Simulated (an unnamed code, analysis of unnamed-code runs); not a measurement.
## Al2O3 (R-3c): N_O, q = 0

One charge state (0) of a substitutional impurity in Al2O3 (R-3c), run in a cell of 80 host atoms with 1 O taken out and 1 N put in.

Method: plane-wave PAW DFT, PBE; relaxation and single points of a defect supercell, in the unnamed code.

## Step 1: Set-up

The cell holds 80 atoms: 32 Al, 47 O and 1 N. Its edges and angles: a = 10.361 Å, b = 10.361 Å, c = 10.361 Å, α = 55.3°, β = 55.3°, γ = 55.3°. It derives from Al2O3 (space group R-3c). Nearest the centre at fractional (0.625, 0.278, 0.472): N49 at 0.00 Å, Al2 at 1.87 Å, Al41 at 1.87 Å, Al53 at 1.99 Å, Al54 at 1.99 Å, O16 at 2.55 Å, O80 at 2.55 Å, O18 at 2.65 Å.

Known beforehand: the electronic dielectric constant, (3.29, 3.29, 3.26), and the static one, (9.66, 9.66, 11.75), from a response run on this crystal (DFPT, PBEsol) at that run's own cell.

The cell's shortest repeat is 9.6 Å.

The run is spin-polarised, with the moment locked to 1 μB.

## Step 2: Relaxing the atoms, PBE

Each atom starts 0.05 Å or so off its site in a random direction: a symmetric start keeps its symmetry, and would miss off-centre moves and Jahn–Teller distortions. Forces are taken at the zone centre alone. The electron count is odd, so at least one spin is unpaired; this run locks the moment at 1 μB.

q0_M1.relax_smeared/input.yaml

```yaml
crystal:
  lattice:
    - [4.80788353, 2.77583285, 8.7484142]
    - [-4.80788353, 2.77583285, 8.7484142]
    - [0.0, -5.5516657, 8.7484142]
  atoms:
    - { symbol: Al, position: [0.32394385, 0.32394385, 0.32394385] }
    - { symbol: Al, position: [0.42605615, 0.42605615, 0.42605615] }
    - { symbol: Al, position: [0.07394385, 0.07394385, 0.07394385] }
    - { symbol: Al, position: [0.17605615, 0.17605615, 0.17605615] }
    - { symbol: O, position: [0.22192543, 0.02807457, 0.375] }
    - { symbol: O, position: [0.47192543, 0.125, 0.27807457] }
    - { symbol: O, position: [0.02807457, 0.375, 0.22192543] }
    - { symbol: O, position: [0.375, 0.22192543, 0.02807457] }
    - { symbol: O, position: [0.125, 0.27807457, 0.47192543] }
    - { symbol: O, position: [0.27807457, 0.47192543, 0.125] }
    - { symbol: Al, position: [0.32394385, 0.32394385, 0.82394385] }
    - { symbol: Al, position: [0.42605615, 0.42605615, 0.92605615] }
    - { symbol: Al, position: [0.07394385, 0.07394385, 0.57394385] }
    - { symbol: Al, position: [0.17605615, 0.17605615, 0.67605615] }
    - { symbol: O, position: [0.22192543, 0.02807457, 0.875] }
    - { symbol: O, position: [0.47192543, 0.125, 0.77807457] }
    - { symbol: O, position: [0.02807457, 0.375, 0.72192543] }
    - { symbol: O, position: [0.375, 0.22192543, 0.52807457] }
    - { symbol: O, position: [0.125, 0.27807457, 0.97192543] }
    - { symbol: O, position: [0.27807457, 0.47192543, 0.625] }
    - { symbol: Al, position: [0.32394385, 0.82394385, 0.32394385] }
    - { symbol: Al, position: [0.42605615, 0.92605615, 0.42605615] }
    - { symbol: Al, position: [0.07394385, 0.57394385, 0.07394385] }
    - { symbol: Al, position: [0.17605615, 0.67605615, 0.17605615] }
    - { symbol: O, position: [0.22192543, 0.52807457, 0.375] }
    - { symbol: O, position: [0.47192543, 0.625, 0.27807457] }
    - { symbol: O, position: [0.02807457, 0.875, 0.22192543] }
    - { symbol: O, position: [0.375, 0.72192543, 0.02807457] }
    - { symbol: O, position: [0.125, 0.77807457, 0.47192543] }
    - { symbol: O, position: [0.27807457, 0.97192543, 0.125] }
    - { symbol: Al, position: [0.32394385, 0.82394385, 0.82394385] }
    - { symbol: Al, position: [0.42605615, 0.92605615, 0.92605615] }
    - { symbol: Al, position: [0.07394385, 0.57394385, 0.57394385] }
    - { symbol: Al, position: [0.17605615, 0.67605615, 0.67605615] }
    - { symbol: O, position: [0.22192543, 0.52807457, 0.875] }
    - { symbol: O, position: [0.47192543, 0.625, 0.77807457] }
    - { symbol: O, position: [0.02807457, 0.875, 0.72192543] }
    - { symbol: O, position: [0.375, 0.72192543, 0.52807457] }
    - { symbol: O, position: [0.125, 0.77807457, 0.97192543] }
    - { symbol: O, position: [0.27807457, 0.97192543, 0.625] }
    - { symbol: Al, position: [0.82394385, 0.32394385, 0.32394385] }
    - { symbol: Al, position: [0.92605615, 0.42605615, 0.42605615] }
    - { symbol: Al, position: [0.57394385, 0.07394385, 0.07394385] }
    - { symbol: Al, position: [0.67605615, 0.17605615, 0.17605615] }
    - { symbol: O, position: [0.72192543, 0.02807457, 0.375] }
    - { symbol: O, position: [0.97192543, 0.125, 0.27807457] }
    - { symbol: O, position: [0.52807457, 0.375, 0.22192543] }
    - { symbol: O, position: [0.875, 0.22192543, 0.02807457] }
    - { symbol: "N", position: [0.625, 0.27807457, 0.47192543] }
    - { symbol: O, position: [0.77807457, 0.47192543, 0.125] }
    - { symbol: Al, position: [0.82394385, 0.32394385, 0.82394385] }
    - { symbol: Al, position: [0.92605615, 0.42605615, 0.92605615] }
    - { symbol: Al, position: [0.57394385, 0.07394385, 0.57394385] }
    - { symbol: Al, position: [0.67605615, 0.17605615, 0.67605615] }
    - { symbol: O, position: [0.72192543, 0.02807457, 0.875] }
    - { symbol: O, position: [0.97192543, 0.125, 0.77807457] }
    - { symbol: O, position: [0.52807457, 0.375, 0.72192543] }
    - { symbol: O, position: [0.875, 0.22192543, 0.52807457] }
    - { symbol: O, position: [0.625, 0.27807457, 0.97192543] }
    - { symbol: O, position: [0.77807457, 0.47192543, 0.625] }
    - { symbol: Al, position: [0.82394385, 0.82394385, 0.32394385] }
    - { symbol: Al, position: [0.92605615, 0.92605615, 0.42605615] }
    - { symbol: Al, position: [0.57394385, 0.57394385, 0.07394385] }
    - { symbol: Al, position: [0.67605615, 0.67605615, 0.17605615] }
    - { symbol: O, position: [0.72192543, 0.52807457, 0.375] }
    - { symbol: O, position: [0.97192543, 0.625, 0.27807457] }
    - { symbol: O, position: [0.52807457, 0.875, 0.22192543] }
    - { symbol: O, position: [0.875, 0.72192543, 0.02807457] }
    - { symbol: O, position: [0.625, 0.77807457, 0.47192543] }
    - { symbol: O, position: [0.77807457, 0.97192543, 0.125] }
    - { symbol: Al, position: [0.82394385, 0.82394385, 0.82394385] }
    - { symbol: Al, position: [0.92605615, 0.92605615, 0.92605615] }
    - { symbol: Al, position: [0.57394385, 0.57394385, 0.57394385] }
    - { symbol: Al, position: [0.67605615, 0.67605615, 0.67605615] }
    - { symbol: O, position: [0.72192543, 0.52807457, 0.875] }
    - { symbol: O, position: [0.97192543, 0.625, 0.77807457] }
    - { symbol: O, position: [0.52807457, 0.875, 0.72192543] }
    - { symbol: O, position: [0.875, 0.72192543, 0.52807457] }
    - { symbol: O, position: [0.625, 0.77807457, 0.97192543] }
    - { symbol: O, position: [0.77807457, 0.97192543, 0.625] }
  host:
    repeats: [2, 2, 2]
    atoms:
      - { symbol: Al, position: [0.64788771, 0.64788771, 0.64788771] }
      - { symbol: Al, position: [0.85211229, 0.85211229, 0.85211229] }
      # ... 8 more atoms of the perfect host
basis:
  ecutwfc: 420
  xc_grid: 2
hamiltonian:
  xc: pbe
  pseudopotentials: { kind: paw, paw: { folder: soft_1 } }
kpoints:
  mp_grid: { grid: [1, 1, 1] }
magnetization:
  spin_polarized: true
  initial_magnetization: 1
  spin_locking: { lock_magnetization: hard }
scf:
  occupations: { method: fermi_dirac, width: 0.01 }
  max_iter: 100
output:
  forces: true
  charged_corrections:
    epsilon: [3.29, 3.29, 3.26]
    static_epsilon: [9.66, 9.66, 11.75]
    defect_position: [0.625, 0.278075, 0.471925]
relax:
  f_tol: 0.01
  max_steps: 80
  random_displacement: { amplitude: 0.05, seed: 6536 }
checkpoint:
  write: "../q0_M1.relax_smeared.run"
  compress: false
  write_wavefunctions: true
  write_every: 100000
```

Run with:

```
dft run input.yaml --threads 4 --pin off --max-ram 11304MiB --backend cpu --events-out ev --progress --plain --runs-dir out
```

Numbers of over 12 decimals in the logs are rounded to 6 here.

Output:

```text
[... repeated set-up lines and file paths are left out, and long positions are rounded to six places ...]
Engine: dft, aarch64-unknown-linux-gnu
Pseudopotentials: kind: paw
Pseudopotential: Al, paw, valence charge 3, recommended cutoff 420 eV (normal), soft_1/Al.paw
Pseudopotential: O, paw, valence charge 6, recommended cutoff 420 eV (normal), soft_1/O.paw
Pseudopotential: N, paw, valence charge 5, recommended cutoff 420 eV (normal), soft_1/N.paw
Functional definition: PBE
  parameter kappa = 0.804
  parameter beta = 0.066725
  exchange = pbe_x(kappa = kappa, mu = beta*pi^2/3)
  correlation = pbe_c(beta = beta)
Crystal: 80 atoms, lattice volume = 700.532 Å³
Basis set: ecut = 420 eV, 13721 PW (Γ), exchange–correlation on 144×144×144 points (8 copies of the dense FFT grid, shifted against one another)
Bands: 272, of which v1, the nominal top of the filled ones, is band 192 counted from 1 (191 counted from 0)
Symmetry: 1 space group operations
k-points: 1
Non-local potential: Al, projectors of the file, l = 0: 2, l = 1: 2, l = 2: 1
Non-local potential: O, projectors of the file, l = 0: 2, l = 1: 2, l = 2: 1
Non-local potential: N, projectors of the file, l = 0: 2, l = 1: 2, l = 2: 1
PAW form: soft (Blöchl's): semilocal exchange-correlation on the pseudo side does not see the compensation charge
PAW one-centre angular grid: Al, 110 points (default); XC on 64 Gauss nodes
PAW one-centre angular grid: O, 110 points (default); XC on 64 Gauss nodes
PAW one-centre angular grid: N, 110 points (default); XC on 64 Gauss nodes
Initial density: superposition of atomic densities (chi_scale 0.1, normalization cell, long waves kept (reshape's long-wave potential 0.26 eV rms))
Starting moments: Σ|m| = 1 μB on 80 of 80 sites
Initial wavefunctions: pseudopotential atomic-orbital guess
Functional: x = pbe(κ = 0.804, μ = 0.219515), c = pbe(β = 0.066725)
SCF iter   1: F=—  HF=-44399.807509 eV  |F-HF|=—  |Δ(HF+E_count)|=         —  Δρ=6.53e-2 (↑6.53e-2 ↓6.44e-2)  dr2=1.23e2  dr2_m=1.10e-1  M=1.000 μB ∫|m|=1.008 μB  β_m=0.30  ethr=3.10e-3  ⟨swp⟩=6.0  Hψ=2304  notcnv=0  defer=90
preconditioner: auto → Resta (q_TF=auto, 2.467 Å⁻¹)  ε∞=3.3  [insulator: Δε(μ)=0.044 eV  Ē_g=17.957 eV  σ=0.010 eV  W_gap=0.80  n_scr=174 (ndim 8)  ℏωp=27.5 eV  f_vac=0.000  D(μ)=19.54/eV (n_scr^D=132)  ε∞_Penn≈3.3]
spin=Collinear: Resta preconditioning applied to the charge; magnetization (m = ρ↑ − ρ↓) channel mixes plain (no charge-response kernel on spin).
SCF iter   2: F=—  HF=-44374.489258 eV  |F-HF|=—  |Δ(HF+E_count)|=    2.53e1  Δρ=3.21e-2 (↑3.08e-2 ↓3.21e-2)  dr2=2.71e1  dr2_m=3.65e-1  M=1.000 μB ∫|m|=1.052 μB  β_m=0.41  ethr=3.10e-3  ⟨swp⟩=2.0  Hψ=994  notcnv=0  defer=148
SCF iter   3: F=—  HF=-44368.571115 eV  |F-HF|=—  |Δ(HF+E_count)|=    5.92e0  Δρ=1.47e-2 (↑1.47e-2 ↓1.45e-2)  dr2=3.29e0  dr2_m=7.68e-2  M=1.000 μB ∫|m|=1.062 μB  β_m=0.51  ethr=3.10e-3  ⟨swp⟩=3.0  Hψ=867  notcnv=0  defer=148
SCF iter   4: F=—  HF=-44368.346464 eV  |F-HF|=—  |Δ(HF+E_count)|=   2.25e-1  Δρ=6.71e-3 (↑5.86e-3 ↓6.71e-3)  dr2=6.07e-1  dr2_m=2.42e-2  M=1.000 μB ∫|m|=1.062 μB  β_m=0.59  ethr=8.59e-4  ⟨swp⟩=2.0  Hψ=813  notcnv=0  defer=148
SCF iter   5: F=—  HF=-44368.413955 eV  |F-HF|=—  |Δ(HF+E_count)|=   6.75e-2  Δρ=1.33e-3 (↑9.67e-4 ↓1.33e-3)  dr2=2.96e-2  dr2_m=1.65e-3  M=1.000 μB ∫|m|=1.074 μB  β_m=0.68  ethr=1.58e-4  ⟨swp⟩=2.5  Hψ=814  notcnv=0  defer=148
SCF iter   6: F=—  HF=-44368.421695 eV  |F-HF|=—  |Δ(HF+E_count)|=   7.74e-3  Δρ=5.28e-4 (↑3.61e-4 ↓5.28e-4)  dr2=4.47e-3  dr2_m=3.50e-4  M=1.000 μB ∫|m|=1.075 μB  β_m=0.74  ethr=7.72e-6  ⟨swp⟩=3.0  Hψ=708  notcnv=0  defer=148
SCF iter   7: F=—  HF=-44368.423299 eV  |F-HF|=—  |Δ(HF+E_count)|=   1.60e-3  Δρ=2.17e-4 (↑1.97e-4 ↓2.17e-4)  dr2=9.00e-4  dr2_m=4.47e-5  M=1.000 μB ∫|m|=1.076 μB  β_m=0.73  ethr=1.17e-6  ⟨swp⟩=2.5  Hψ=723  notcnv=0  defer=148
SCF iter   8: F=—  HF=-44368.424032 eV  |F-HF|=—  |Δ(HF+E_count)|=   7.33e-4  Δρ=4.90e-5 (↑4.15e-5 ↓4.90e-5)  dr2=4.75e-5  dr2_m=3.34e-6  M=1.000 μB ∫|m|=1.076 μB  β_m=0.86  ethr=2.35e-7  ⟨swp⟩=2.0  Hψ=838  notcnv=0  defer=149
SCF iter   9: F=—  HF=-44368.424054 eV  |F-HF|=—  |Δ(HF+E_count)|=   2.17e-5  Δρ=2.88e-5 (↑2.53e-5 ↓2.88e-5)  dr2=1.47e-5  dr2_m=2.06e-7  M=1.000 μB ∫|m|=1.076 μB  β_m=0.73  ethr=1.24e-8  ⟨swp⟩=2.0  Hψ=806  notcnv=0  defer=149
SCF iter  10: F=-44368.424051 eV  HF=-44368.424051 eV  |F-HF|=4.78e-8  |Δ(HF+E_count)|=   2.59e-6  Δρ=5.07e-6 (↑5.07e-6 ↓4.73e-6)  dr2=4.02e-7  dr2_m=1.44e-8  M=1.000 μB ∫|m|=1.076 μB  ethr=6.53e-10  ⟨swp⟩=2.0  Hψ=1695  notcnv=0
SCF 1 converged in 10 iterations: F = -44368.424051 eV  dr2 = 4.02e-7
  greatest PAW one-centre occupation: 0.859 electrons in one spin orbital (limit 2), on the O atom at site 44 (counted from 0), in its partial waves of l = 0
relax step   1: F+E_penalty+E_count = -44368.42405130 eV  Δ(F+E_penalty+E_count) = +0.000e0 eV  max|allowed force component| = 1.657e0 eV/Å  Δτ_max = 0.0000 Å  (10 SCF iters, dr2 threshold 2.50e-6 eV, accepted)
[... the SCF cycles and remarks between the steps are left out from here to the last step ...]
relax step   2: F+E_penalty+E_count = -44369.67417807 eV  Δ(F+E_penalty+E_count) = -1.250e0 eV  max|allowed force component| = 9.775e-1 eV/Å  Δτ_max = 0.0487 Å  (6 SCF iters, dr2 threshold 1.00e-4 eV, accepted)
relax step   3: F+E_penalty+E_count = -44370.35165866 eV  Δ(F+E_penalty+E_count) = -6.775e-1 eV  max|allowed force component| = 8.959e-2 eV/Å  Δτ_max = 0.0796 Å  (7 SCF iters, dr2 threshold 5.97e-5 eV, accepted)
relax step   4: F+E_penalty+E_count = -44370.35537521 eV  Δ(F+E_penalty+E_count) = -3.717e-3 eV  max|allowed force component| = 1.443e-2 eV/Å  Δτ_max = 0.0068 Å  (6 SCF iters, dr2 threshold 5.02e-7 eV, accepted)
SCF iter   1: F=—  HF=-44370.354933 eV  |F-HF|=—  |Δ(HF+E_count)|=         —  Δρ=6.56e-5 (↑5.04e-5 ↓6.56e-5)  dr2=7.02e-5  dr2_m=5.73e-6  M=1.000 μB ∫|m|=1.076 μB  β_m=0.30  ethr=1.83e-7  ⟨swp⟩=4.0  Hψ=1273  notcnv=0  defer=153
SCF iter   2: F=—  HF=-44370.355472 eV  |F-HF|=—  |Δ(HF+E_count)|=   5.38e-4  Δρ=4.68e-5 (↑3.55e-5 ↓4.68e-5)  dr2=3.42e-5  dr2_m=3.14e-6  M=1.000 μB ∫|m|=1.076 μB  β_m=0.64  ethr=1.83e-8  ⟨swp⟩=1.0  Hψ=626  notcnv=0  defer=153
SCF iter   3: F=—  HF=-44370.355467 eV  |F-HF|=—  |Δ(HF+E_count)|=   4.92e-6  Δρ=9.29e-6 (↑7.20e-6 ↓9.29e-6)  dr2=1.18e-6  dr2_m=9.28e-8  M=1.000 μB ∫|m|=1.076 μB  β_m=0.64  ethr=8.93e-9  ⟨swp⟩=2.0  Hψ=680  notcnv=0  defer=153
SCF iter   4: F=—  HF=-44370.355467 eV  |F-HF|=—  |Δ(HF+E_count)|=   7.77e-8  Δρ=3.65e-6 (↑2.60e-6 ↓3.65e-6)  dr2=1.44e-7  dr2_m=1.79e-8  M=1.000 μB ∫|m|=1.076 μB  β_m=0.77  ethr=3.09e-10  ⟨swp⟩=2.0  Hψ=690  notcnv=0  defer=153
SCF iter   5: F=-44370.355467 eV  HF=-44370.355467 eV  |F-HF|=8.51e-9  |Δ(HF+E_count)|=   1.56e-8  Δρ=1.18e-6 (↑8.17e-7 ↓1.18e-6)  dr2=1.68e-8  dr2_m=1.63e-9  M=1.000 μB ∫|m|=1.076 μB  ethr=2.61e-11  ⟨swp⟩=3.5  Hψ=1226  notcnv=0
SCF 5 converged in 5 iterations: F = -44370.355467 eV  dr2 = 1.68e-8
relax step   5: F+E_penalty+E_count = -44370.35546671 eV  Δ(F+E_penalty+E_count) = -9.150e-5 eV  max|allowed force component| = 6.456e-3 eV/Å  Δτ_max = 0.0015 Å  (5 SCF iters, accepted)
NSCF: frozen V_eff on 1 k-points
the band table was solved once a step of the walk had ended and its energy, with any forces and stress, was formed, with the checks that follow a solve (2644 applications of the Hamiltonian). They found nothing against the state; [...]
SCF converged after 5 iterations
Magnetization: 1.0000 μB (192.0000 up, 191.0000 down)
Absolute magnetization: 1.0778 μB (∫|ρ↑−ρ↓|, with the PAW one-centre terms)
Spin contamination: 0.0025 ħ² per cell (⟨S²⟩ above its minimum at these occupations)
Per-site moments (μB) at R_I (Å): [(4.454944849865471e-7, 0.768563), (-0.00081887, 0.774990), (-9.00323255863823e-6, 0.772461), [... 77 left out ...]
Free energy (F): -44370.355467 eV
Harris-Foulkes:  -44370.355467 eV  (|F-HF|=8.51e-9)
Internal energy: -44370.355467 eV  (E = F + TS)
E sigma→0 (E₀):  -44370.355467 eV
Fermi energy:    8.427587 (↑ 10.447138, ↓ 8.427587) eV
--- Per-component energies (eV) ---
  E_band       = 422.995315
  E_kinetic    = 9052.970562
  E_local      = -15780.537323  (includes V_loc(G=0)·N_el)
  E_nonlocal   = 2785.746888
  E_hartree    = 5991.905486
  E_xc         = -4714.221054
  E_vxc        = -5417.502955  (∫ρ·V_xc dr)
  E_paw        = -22822.699826  (= ΣΔE_a)
  E_vpaw       = -2201.532018  (= ΣTr[D̂ρ^β])
  E_aug_tail   = 0.038065  (compensation charges beyond the density's cutoff)
  E_ewald      = -18883.558266
  E_smearing   = -0.000000  (= −TS)
  E_closure    = 0.000000  (closes the sum)
  Σ components = -44370.355467   (vs F -44370.355467, Δ=0.00e0)
--- Forces (eV/Å), atoms counted from 1 ---
  atom   1  Al    -0.00050386     0.00012166     0.00017015
  atom   2  Al    -0.00264352    -0.00106761     0.00070818
  [... 13 atoms left out ...]
  atom  16  O      0.00050664    -0.00108099    -0.00007693
  [... 1 atom left out ...]
  atom  18  O     -0.00070994     0.00034478    -0.00130298
  [... 22 atoms left out ...]
  atom  41  Al    -0.00011238     0.00188616     0.00002872
  [... 7 atoms left out ...]
  atom  49  N      0.00176041    -0.00160103     0.00034275
  [... 3 atoms left out ...]
  atom  53  Al    -0.00095492     0.00098308    -0.00645667
  atom  54  Al     0.00009065    -0.00013689     0.00621005
  [... 3 atoms left out ...]
  atom  58  O      0.00026036     0.00085384     0.00117876
  [... 6 atoms left out ...]
  atom  65  O      0.00087024     0.00015797     0.00059838
  [... 14 atoms left out ...]
  atom  80  O      0.00146400    -0.00268170     0.00054949
  max |Σ_I F_I| component: 1.57e-5 eV/Å
--- Band table (eV) ---
  k-point 0 ↑: bands = ["-11.6444", "-10.7135", "-10.7009", "-10.5841", [... 264 left out ...] "20.1772", "20.1970", "20.2188", "20.3225"]
  k-point 0 ↓: bands = ["-11.6378", "-10.7069", "-10.6962", "-10.5817", [... 264 left out ...] "20.1915", "20.2098", "20.2390", "20.3416"]
--- Relaxed structure (5 steps of the walk, 5 accepted, 0 SCFs on fresh bases) ---
  F+E_penalty+E_count = -44370.35546671 eV   max|allowed force component| = 6.456e-3 eV/Å
  atoms:
    - { symbol: Al, position: [0.322911, 0.322586, 0.324752] }
    - { symbol: Al, position: [0.422466, 0.428797, 0.423170] }
    [... 13 atoms left out ...]
    - { symbol: O, position: [0.469971, 0.121541, 0.782592] }
    [... 1 atom left out ...]
    - { symbol: O, position: [0.371051, 0.220967, 0.529218] }
    [... 22 atoms left out ...]
    - { symbol: Al, position: [0.827007, 0.326833, 0.321223] }
    [... 7 atoms left out ...]
    - { symbol: N, position: [0.624726, 0.281601, 0.468433] }
    [... 3 atoms left out ...]
    - { symbol: Al, position: [0.567177, 0.075077, 0.580139] }
    - { symbol: Al, position: [0.682283, 0.169906, 0.674934] }
    [... 3 atoms left out ...]
    - { symbol: O, position: [0.878413, 0.220807, 0.529058] }
    [... 6 atoms left out ...]
    - { symbol: O, position: [0.722946, 0.529882, 0.374151] }
    [... 14 atoms left out ...]
    - { symbol: O, position: [0.779484, 0.967453, 0.628466] }
```

Run time: 59 s. Hardware: 4 threads of Arm Neoverse V1, shared host; peak memory 1.5 GiB; 3.7 min of CPU time.

Step by step:

```
step  energy less that of the first step (eV)  largest force component (eV/Å)
   1                                   0.0000                          1.6565
   2                                  -1.2501                          0.9775
   3                                  -1.9276                          0.0896
   4                                  -1.9313                          0.0144
   5                                  -1.9314                          0.0065
```

The atoms that moved most (Å, from the sites as typed, ahead of the random displacement, the mean shift of all atoms taken out):

```
atom      dx      dy      dz  length
Al53  -0.038  -0.046   0.007   0.060
Al54   0.059   0.010  -0.007   0.060
 O45  -0.036  -0.008   0.041   0.055
 O57   0.025   0.027  -0.041   0.055
 Al2  -0.031   0.017  -0.031   0.047
Al41   0.000   0.035   0.030   0.047
 O58   0.021   0.005   0.031   0.038
 O18  -0.015  -0.016  -0.031   0.038
```

The largest force component ends at 0.0065 eV/Å, within the tolerance of 0.01 eV/Å. The energy fell by 1.93 eV, counted from the randomly displaced start.

Neighbours of N49 at the end:

```
atom  distance (Å)
 Al2         1.898
Al41         1.898
Al54         2.030
Al53         2.030
 O80         2.618
 O16         2.618
 O18         2.692
 O58         2.692
 O45         2.709
 O57         2.709
```

(Part 1 of 2 ends here.)

[Logs are printed without paths, hosts, clocks, repeated set-up lines and the standing remarks that a program may print on its own settings, such as how far it seeks lower states.]

[Hosts, paths, dates, database ids (printed as entryN), source tags and the programs' standing remarks are cut or masked in the printed files.]

[A defect's name tells the site on which it was built; relaxed atoms can leave that site.]

[For some hosts the program warned that the k-mesh of the response run may be too coarse for force constants and the static dielectric constant; such warnings are not shown here.]
